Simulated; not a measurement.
# Inequivalent k-points of a 9×9×9 mesh for LuTlSe₂

The cost of a ground-state calculation is close to proportional to the number of k-points at which the bands must be solved. For LuTlSe₂, a layered crystal with a threefold axis, symmetry makes many points of a 9×9×9 mesh redundant. How many remain can be settled by hand before any run is started. The first attempt below contains an error, which a check exposes and the later sections correct.

## Which points have equal energies

Let a symmetry operation of the crystal turn r into Rr + t. If ψ is a Bloch state with wave vector k and energy E_n(k), the transformed function

φ(r) = ψ(R⁻¹(r − t))

has the same energy, because the Hamiltonian is unchanged by the operation. Shifting it by a lattice vector T gives

φ(r + T) = exp(ik·R⁻¹T) φ(r) = exp(i(Rk)·T) φ(r).

So φ is a Bloch state at Rk, and

E_n(Rk) = E_n(k).

The translation t has dropped out, so only the point operations matter.

Lu³⁺ and Tl⁺ have no unpaired electrons, and the crystal is taken as non-magnetic. Time reversal then turns a state at k into one at −k with the same energy:

E_n(−k) = E_n(k).

The group G acting on k is therefore the point group with inversion added. LuTlSe₂ has the space group R-3m, whose point group already contains inversion, so time reversal adds nothing and G has the same 12 operations.

| quantity | symbol | value | unit | origin |
| --- | --- | --- | --- | --- |
| divisions along reciprocal vector 1 | n_1 | 9 | – | setting of the run |
| divisions along reciprocal vector 2 | n_2 | 9 | – | setting of the run |
| divisions along reciprocal vector 3 | n_3 | 9 | – | setting of the run |
| order of the point group | ∣P∣ | 12 | – | from the space group |
| order of the group acting on k (point group with k → −k added) | ∣G∣ | 12 | – | from the space group |
| mesh points with k ≡ −k | F(I) | 1 | – | 2 for each even division and 1 for each odd one, multiplied |

The primitive reciprocal vectors b₁, b₂, b₃ can be chosen equally inclined to the threefold axis. The mesh points are

k = (m₁b₁ + m₂b₂ + m₃b₃)/9,

with each m an integer from 0 to 8. Points that differ by a reciprocal-lattice vector are the same point, so the m are counted modulo 9. Every R maps the reciprocal lattice onto itself, and with equal divisions and Γ included it also maps the mesh onto itself.

## First attempt

The mesh contains

N = n₁n₂n₃ = 9 × 9 × 9 = 729 points.

The 12 operations carry a point k to 12 images of equal energy, of which one has to be calculated. Division gives

N/∣G∣ = 729/12 = 60.8.

The count must be whole, so

N_irr = 61.

## The check that fails

Each retained point carries a weight, the number of mesh points it represents, and the weights must add up to N. If every weight is 12, their sum is even. But 729 is odd, so neither 61 classes nor any other whole number of classes of 12 can make up the mesh.

Γ shows the fault at once: every operation leaves it in place, so its class has one member. Points on axes and mirror planes also have fewer than 12 images, as do points on zone faces that an operation returns to themselves modulo a reciprocal-lattice vector. The quotient 60.8 is only a lower bound, and rounding it does not repair the count.

## Counting classes of unequal size

Let ∣G_k∣ be the number of operations that leave k in place. Two operations R and R′ give the same image of k exactly when R⁻¹R′ leaves k in place. Each image is thus reached ∣G_k∣ times, and the class of k has ∣G∣/∣G_k∣ members.

Now count all pairs (R, k) for which Rk is equivalent to k. Taken operation by operation, their number is Σ_R F(R), where F(R) is the number of mesh points fixed by R. Taken class by class, each class contributes

(∣G∣/∣G_k∣) × ∣G_k∣ = ∣G∣,

since all its members have the same ∣G_k∣. Equating the two counts gives Burnside's lemma:

N_irr = (1/∣G∣) Σ_R F(R).

The identity alone supplies N/∣G∣, the term on which the first attempt stopped.

The fixed points follow from the action on (m₁, m₂, m₃), with ≡ meaning equality modulo 9:

- The identity fixes all N points.
- A mirror exchanges two indices, say m₁ and m₂. It requires m₁ ≡ m₂ and leaves two free indices, hence 9² points.
- A threefold rotation permutes the indices cyclically. It requires all three to be equal, hence 9 points.
- A twofold rotation exchanges two indices and reverses all signs. It requires m₁ ≡ −m₂ and 2m₃ ≡ 0. As 9 is odd, m₃ = 0, and 9 points remain.
- Inversion requires 2m ≡ 0 for every index, which leaves Γ.
- A threefold rotoinversion requires equal indices with 2m₁ ≡ 0, again only Γ.

operations of G on this mesh, gathered by kind and by the number of mesh points that each leaves in place (from the rotation matrices in the basis of the cell: F counts the solutions of (Rᵀ − 1)k = integer vector on the mesh):

| kind of operation | number of operations | fixed points F of each | product |
| --- | --- | --- | --- |
| identity | 1 | 729 | 729 |
| mirror | 3 | 81 | 243 |
| threefold rotation | 2 | 9 | 18 |
| twofold rotation | 3 | 9 | 27 |
| inversion | 1 | 1 | 1 |
| threefold rotoinversion | 2 | 1 | 2 |

The last column adds up to

Σ_R F(R) = 729 + 243 + 18 + 27 + 1 + 2 = 1020,

and the corrected count is

N_irr = 1020/12 = 85.

The mirrors account for most of the correction: they add 243/12, or about 20 classes.

The saving against the full mesh is

N/N_irr = 729/85 = 8.58,

and the share of the ideal twelvefold saving is

η = 8.58/12 = 0.71.

(The unrounded saving is slightly below 8.58, so the last digit of η rounds down.)

If only time reversal were left, the group would consist of the identity and k → −k, and the same lemma would give

N_TR = (N + F(I))/2 = (729 + 1)/2 = 365.

| step | symbol | value | unit |
| --- | --- | --- | --- |
| points in the mesh | N | 729 | – |
| rough estimate | N/∣G∣ | 60.8 | – |
| sum of the products | Σ_R F(R) | 1020 | – |
| irreducible k-points | N_irr | 85 | – |
| saving against the full mesh | N/N_irr | 8.58 | – |
| share of the ideal saving that is reached | η | 0.71 | – |
| count with time reversal alone | N_TR | 365 | – |

## Against the program's reduction

The reference is the number of points to which the program reduced this mesh in a PBEsol calculation. The starting structure came from the Materials Project and was relaxed with the same functional.

| quantity | estimate | reference | unit | estimate less reference |
| --- | --- | --- | --- | --- |
| irreducible k-points, against the number that the program reduced the mesh to | 85 | 85 (a) | – | 0 |
| rough estimate, against the same number | 60.8 | 85 (a) | – | −24.2 (−28 %) |

(a) Full calculation: unnamed code, DFT PBEsol, scalar-relativistic, plane waves, PAW.

The exact count agrees, as it must, since the program recognised all 12 operations. This tests the group and the counting; it says nothing about the accuracy of the energies or whether the mesh is dense enough. The rough division falls 28 % short, and a cost estimate based on it would be too low by about that share.

## Where the count holds

Burnside's lemma is exact for any finite mesh that the group maps onto itself. For this lattice and n equal divisions, with n odd, the fixed points found above give

N_irr = (n³ + 3n² + 5n + 3)/12.

At n = 1 this gives one point, Γ, as it should. Relative to n³/12, the leading correction is 3/n: a third at n = 9, and still about 3 % at n near 100. The simple division is therefore good only for very dense meshes. For even n, zone-boundary points with 2m ≡ 0 add further fixed points, and the F(R) must be counted anew.

The value 85 belongs to the undistorted, non-magnetic crystal. Electronic temperature and spin–orbit coupling do not change it, nor does a strain that keeps all the point operations. A displaced atom, a strain that breaks the threefold axis, an applied field or magnetic order can lower the group, and the lemma must then be used with the operations that survive. On the same cell and mesh, the count rises to at most 365 while k and −k remain equivalent, and to 729 if no operation but the identity is left. A dopant treated in a larger cell changes the reciprocal lattice too, so both the mesh and the group have to be set up again.

Wall times in the study that this comes from, which may hold more runs than are used here (PBEsol, LuTlSe2, 4 atoms, k-mesh 9×9×9, cutoff 420 eV), all on 2 threads of Intel Xeon Platinum 8375C at 2.90GHz (Ice Lake), shared host:

| run | dense mesh | runs | wall time |
| --- | --- | --- | --- |
| cell relaxation | – | 2 | 38 to 63 s each |
| SCF, dense-mesh levels and bands, from a saved state | 18×18×18 | 1 | 44 s |
